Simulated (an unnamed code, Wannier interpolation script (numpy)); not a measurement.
# LiPt: cost and accuracy of the Hall conductivities, part 2 of 2

Cheaper and tighter settings are run for LiPt. Which results move, and what do they cost?

unnamed code; LDA, plane waves, spinors with spin–orbit coupling; Wannier interpolation.

So far. Step 7 (Sums over the zone): The model follows the run's bands within 1.5 eV of the Fermi energy to 18 meV r.m.s. and 65 meV at worst, inside the 50 and 400 meV that were set as limits. Step 7 (Sums over the zone): On the meshes from coarse to fine the spin Hall component z:xy at 300 K reads 598, 476 and 293 (hbar/e) S/cm. The last step changes it by about 62 %, so the sum is not converged.

## Step 8: SCF on spinors, the unnamed code

Level of this step: LDA plane-wave DFT on spinors with spin-orbit coupling, PAW potentials (unnamed code).

The chain is run anew with the self-consistent mesh, the Wannier mesh and the top of the frozen window raised together, so their effects aren't told apart.

input.yaml

```yaml
crystal:
  lattice:
    - [2.728, 0.0, 0.0]
    - [-1.364, 2.3625173015, 0.0]
    - [0.0, 0.0, 4.226]
  atoms:
    - { symbol: Li, position: [0.0, 0.0, 0.5] }
    - { symbol: Pt, position: [0.6666666667, 0.3333333333, 0.0] }
kpoints:
  mp_grid: { grid: [11, 11, 6] }
  band_path:
    path:
      - [0.0, 0.0, 0.0]
      - [0.5, 0.0, 0.0]
      - [0.3333333333, 0.3333333333, 0.0]
      - [0.0, 0.0, 0.0]
      - [0.0, 0.0, 0.5]
      - [0.5, 0.0, 0.5]
    npoints: 15
scf:
  occupations: { method: fermi_dirac, width: 0.05 }
  n_extra_bands: 17
  max_iter: 120
hamiltonian:
  xc: lda
magnetization:
  noncollinear: true
  spin_orbit: true
output:
  write_bands: true
  eigenvalues: true
checkpoint:
  write: ck
```

Command:

```sh
$ dft run input.yaml --threads 2 --pin off --max-ram 5120MiB --backend cpu --events-out ev --progress --plain --runs-dir out
```

Numbers of over 12 decimals in the logs are rounded to 6 here.

What it wrote:

```text
[...]
Crystal: 2 atoms, lattice volume = 27.236 Å³
Basis set: ecut = 420 eV, 537 PW (Γ)
Bands: 38, of which v1, the nominal top of the filled ones, is band 21 counted from 1 (20 counted from 0)
Symmetry: 12 space group operations + 12 with time reversal
[...]
k-points: 64 of 726 (time reversal used)
Projection manifold: j_resolved (fully-relativistic pseudo-atomic orbitals)
[...]
k-point 0: bands = [... 17 lower, 11.0258, 12.6529, 12.6529, 13.3312, 13.3312, 13.9605, 13.9605, 21.0645, ... 13 higher]
  k-point 1: bands = [... 17 lower, 11.0296, 12.6030, 12.6030, 13.3146, 13.3175, 13.3657, 13.3657, 21.9805, ... 13 higher]
  k-point 2: bands = [... 17 lower, 11.0371, 11.9660, 11.9660, 12.7374, 12.7374, 13.2847, 13.2876, 24.0260, ... 13 higher]
  k-point 63: bands = [... 17 lower, 10.9174, 12.0101, 12.0613, 16.2487, 16.2554, 18.9071, 18.9486, 19.5235, ... 13 higher]
[key lines of the parts left out:]
SCF converged after 8 iterations
Magnetization: |M| = 0.0000 μB,  M = (+0.0000, +0.0000, +0.0000) μB
Free energy (F): -12481.077788 eV
Fermi energy:    13.698779 eV
```

It took 12 s on 2 threads of Arm Neoverse V1, shared host; peak memory 0.43 GiB; 22 s of CPU time.

Numbers from this step:

| Quantity | Value |
| --- | --- |
| Fermi energy | 13.70 eV |

The run, held to time reversal, converged; its Fermi energy lies at 13.70 eV on this program's zero.

Against the run before, the free energy moves by 16 meV an atom.

## Step 9: The Wannier set

The Wannier step is made anew for this run.

Trial orbitals: Li 2s, Li 2p, Pt 6s, Pt 6p and Pt 5d (26 spinor functions). The windows are counted from the Fermi energy of the run before: outer to 43.6 eV above it, frozen to 4.0 eV.

input.yaml, the sections that differ from step 8:

```yaml
kpoints:
  mp_grid: { grid: [11, 11, 6] }
checkpoint:
  read: ck
output:
  wannier:
    kmesh: [7, 7, 4]
    projections:
      - { species: Li, l: s, shell: 2 }
      - { species: Li, l: p, shell: 2 }
      - { species: Pt, l: s, shell: 6 }
      - { species: Pt, l: p, shell: 6 }
      - { species: Pt, l: d, shell: 5 }
    seedname: w
    disentanglement: { window: [5.33, 57.33], frozen_window: [5.33, 17.7] }
# crystal, scf, hamiltonian, magnetization: as in step 8
```

What it wrote:

```text
[...]
Crystal: 2 atoms, lattice volume = 27.236 Å³
Basis set: ecut = 420 eV, 537 PW (Γ)
Bands: 38, of which v1, the nominal top of the filled ones, is band 21 counted from 1 (20 counted from 0)
Symmetry: 12 space group operations + 12 with time reversal
[...]
k-points: 64 of 726 (time reversal used)
Projection manifold: j_resolved (fully-relativistic pseudo-atomic orbitals)
[...]
k-point 0: bands = [... 17 lower, 11.0259, 12.6529, 12.6529, 13.3312, 13.3312, 13.9605, 13.9605, 21.0645, ... 13 higher]
  k-point 1: bands = [... 17 lower, 11.0297, 12.6031, 12.6031, 13.3147, 13.3176, 13.3657, 13.3657, 21.9805, ... 13 higher]
  k-point 2: bands = [... 17 lower, 11.0372, 11.9660, 11.9660, 12.7374, 12.7374, 13.2848, 13.2877, 24.0260, ... 13 higher]
  k-point 63: bands = [... 17 lower, 10.9174, 12.0102, 12.0613, 16.2487, 16.2554, 18.9071, 18.9486, 19.5236, ... 13 higher]
[key lines of the parts left out:]
SCF converged after 2 iterations
Magnetization: |M| = 0.0000 μB,  M = (+0.0000, +0.0000, +0.0000) μB
Free energy (F): -12481.077788 eV
Fermi energy:    13.698847 eV
```

Run time: 32 s. Hardware: 2 threads; peak memory 0.88 GiB; 59 s of CPU time.

The run warns that some states missed the solver's threshold; the test on the path below shows whether that reached the model.

The run wrote the overlaps, projections and energies for the next step.

## Step 10: Berry-phase sums

The script again builds its own model from the overlaps and sums it.

berry.in

```
seed = w
model = projections
fermi_energy = 13.69878
temperature = 300
threads = 2
electrons = 11
meshes = 28 28 16  56 56 32  91 91 52
reduce_mesh = true
outer_window = 5.33 55.93
frozen_window = 5.33 17.70
subspace_iterations = 15
spread_steps = 150
start = atomic
l_leaves_out = 2 4  # p shells of the metals
broadening = 0.2
plane = -0.5 -0.5 -0.0  1 0 0  0 1 0
plane_points = 61
node_window = 0.2
node_mesh = 14
bands_file = bands.tsv
path = 0 0 0  0.5 -0 0  0.33333333 0.33333333 0  0 0 0  0 0 0.5  0.5 -0 0.5
check_window = 1.5
```

Command:

```sh
$ python berry.py berry.in
```

What it wrote:

```text
Wannier interpolation of Berry-phase quantities

 bands 70, functions 26, k-points 196 (7 7 4), neighbours 8
 states in the outer window: 52 to 58; frozen: 12 to 14
 subspace: Omega_I = 20.2786 A^2 after 15 iterations; least singular value of the projections 5.97e-02; spread descent 150 steps; share on the trial orbitals 0.9866
 total spread 26.8746 A^2
   n      centre (A)                     spread (A^2)
   1    0.1834   -0.5709    2.1130     0.9739
   2   -0.0858   -0.5919    2.1129     0.9812
   3    0.0001    0.0001    2.1125     1.1394
   4    0.0000    0.0000    2.1138     1.1404
   5   -0.3057   -0.0416    2.1131     1.1424
   6    0.1439   -0.0310    2.1130     1.1996
[...]
sums are averaged over 24 operations of the point group (12 with time reversal)
 Fermi level of the model for 11 electrons at 300 K: 13.9002 eV (+201 meV from the typed one)

 bands on the path within 1.5 eV of the Fermi level: miss against the run's own, r.m.s. 7.6 meV, largest 28 meV (486 levels)
 model ready after 32 s

 anomalous Hall conductivity at the Fermi level (S/cm)
   mesh            T = 0: yz          zx          xy    |  T: yz          zx          xy       seconds   points summed
   28   28   16          0.0         0.0         0.0  |         0.0         0.0         0.0       8.6     12544
   56   56   32          0.0         0.0         0.0  |         0.0         0.0         0.0       6.8      9800
   91   91   52          0.0         0.0         0.0  |         0.0         0.0         0.0      19.8     28812
 mesh 28 28 16: spin Hall z:xy x:yz y:zx     221.6     645.6     -34.0; orbital    2666.3     -39.1    1120.4; Nernst   0.000   0.000   0.000
 mesh 56 56 32: spin Hall z:xy x:yz y:zx     222.8     793.8     -20.3; orbital    2707.7     -25.8    1135.5; Nernst   0.000   0.000   0.000
 mesh 91 91 52: spin Hall z:xy x:yz y:zx     432.9     953.1     -21.0; orbital    2761.3     -33.4    1143.4; Nernst   0.000   0.000   0.000
 largest part removed by the averaging on the shifted mesh 28 28 16 (noise of model and mesh): ahc 7, shc 84, ohc 48

 at the Fermi level, T = 300 K: states below 11.002, density of states 0.654 /eV a cell
[...]
plasma energies xx yy zz (eV):    7.613    7.613    3.045
[...]
spin Hall conductivity ((hbar/e) S/cm); rows current, columns field
   x         0.0        0.0        0.0
             0.0        0.0      953.1
             0.0       21.0        0.0
   y         0.0        0.0     -953.1
             0.0        0.0        0.0
           -21.0        0.0        0.0
   z         0.0      432.9        0.0
          -432.9        0.0        0.0
             0.0        0.0        0.0
 orbital (atom-centred) Hall conductivity ((hbar/e) S/cm); rows current, columns field
   x         0.0        0.0        0.0
             0.0        0.0      -33.4
             0.0    -1143.4        0.0
   y         0.0        0.0       33.4
             0.0        0.0        0.0
          1143.4        0.0        0.0
   z         0.0     2761.3        0.0
         -2761.3        0.0        0.0
             0.0        0.0        0.0
[...]
curvature map on 61 x 61 points: largest |Omega| x y z (A^2)        1.4        1.1       42.6

 touching points of neighbouring bands within 0.2 eV: 1 found (1 s; the search isn't exhaustive)
    k (fractional)              lower band  E-EF (eV)  Chern number
   0.2117  -0.2139   0.4978       13      -0.098 line or unresolved

 done after 72 s
```

Run time: 73 s. Hardware: 2 threads; peak memory 0.62 GiB.

Counting electrons on the dense mesh moves the Fermi energy by +201 meV from the typed one; the mesh and smearing of the self-consistent run and the miss of the model all enter. All sums of the script use the moved value.

The model follows the run's bands within 1.5 eV of the Fermi energy to 7.6 meV r.m.s. and 28 meV at worst, inside the 50 and 400 meV that were set as limits.

On the meshes from coarse to fine the spin Hall component z:xy at 300 K reads 222, 223 and 433 (hbar/e) S/cm. The last step changes it by about 49 %, so the sum is not converged.

## Step 11: Trends

```
                               run  spin Hall conductivity ((hbar/e) S/cm)  miss along the path near the Fermi energy, r.m.s. (eV)  core-minutes
  420 eV, SCF 9×9×5, Wannier 6×6×3                                     293                                                  0.0177           3.3
420 eV, SCF 11×11×6, Wannier 7×7×4                                     433                                                 0.00763           3.9
```

The runs together, line x:yz. Table of spin Hall conductivity, x:yz by shift of the Fermi energy, zero at the neutral filling; values in (hbar/e) S/cm:

```
shift of the Fermi energy (eV)  420 eV, SCF 9×9×5, Wannier 6×6×3  420 eV, SCF 11×11×6, Wannier 7×7×4
                         -1.50                               141                                 208
                         -1.40                               167                                 210
                         -1.35                               342                                 390
                         -1.25                              1164                                1193
                         -1.20                              1367                                1273
                         -1.10                              1059                                1086
                         -1.00                               923                                 794
                         -0.95                               995                                 849
                         -0.85                               850                                 926
                         -0.75                              1082                                 832
                         -0.70                               840                                 988
                         -0.60                              1117                                 823
                         -0.55                               835                                 958
                         -0.45                              1138                                 801
                         -0.35                               917                                1075
                         -0.30                              1082                                 840
                         -0.20                               890                                 971
                         -0.10                              1025                                 845
                         -0.05                               918                                 824
                          0.00                               821                                 953
                          0.05                               983                                 876
                          0.10                               960                                 780
                          0.20                               871                                 936
                          0.30                               966                                 850
                          0.35                               902                                 967
                          0.45                              1118                                 959
                          0.55                              1080                                1173
                          0.60                              1126                                1106
                          0.70                               980                                1028
                          0.75                               940                                1017
                          0.85                               909                                 872
                          0.95                               804                                 833
                          1.00                               834                                 776
                          1.10                               774                                 806
                          1.20                               889                                 789
                          1.25                               874                                 837
                          1.35                               973                                 839
                          1.40                               959                                 855
                          1.50                               964                                 838
```

## Step 12: Summary of results

```json
{
 "spin Hall conductivity z:xy, 420 eV, SCF 9×9×5, Wannier 6×6×3": "293 (hbar/e) S/cm, in doubt",
 "spin Hall conductivity z:xy, 420 eV, SCF 11×11×6, Wannier 7×7×4": "433 (hbar/e) S/cm, in doubt"
}
```

**Reading.** Runs whose values don't stand are left out. From the first to the last of the runs compared the spin Hall conductivity goes from 293 to 433 (hbar/e) S/cm, at 1.2 times the cost; the last two runs differ by about 140, less than the last mesh step of their own sums (210), so at the Fermi energy no effect of these settings is shown. In doubt for 420 eV, SCF 9×9×5, Wannier 6×6×3: the spin Hall value (not converged in the mesh; on the coarsest mesh the averaging over the point group removed a part that isn't small against it). In doubt for 420 eV, SCF 11×11×6, Wannier 7×7×4: the spin Hall value (not converged in the mesh). Some of the Wannier steps also ran the program's own minimisation, which adds to their cost and isn't used in the sums. Only the intrinsic part is computed; wherever there are carriers, scattering adds side-jump and skew parts of either sign.

[Logs and program files are shortened in this print: banners, set-up blocks, solver, clock and traceback lines can be left out without a mark of their own.]

[Logs are printed without paths, hosts, clocks, repeated set-up lines and the standing remarks that a program may print on its own settings, such as how far it seeks lower states.]

[Hosts, paths, dates, database ids (printed as entryN), source tags and the programs' standing remarks are cut or masked in the printed files.]

[Where a cell is said to come from a database of computed structures, the database is the Materials Project.]

[Lattice constants of own cells that a recipe calls measured were typed without a cited source.]
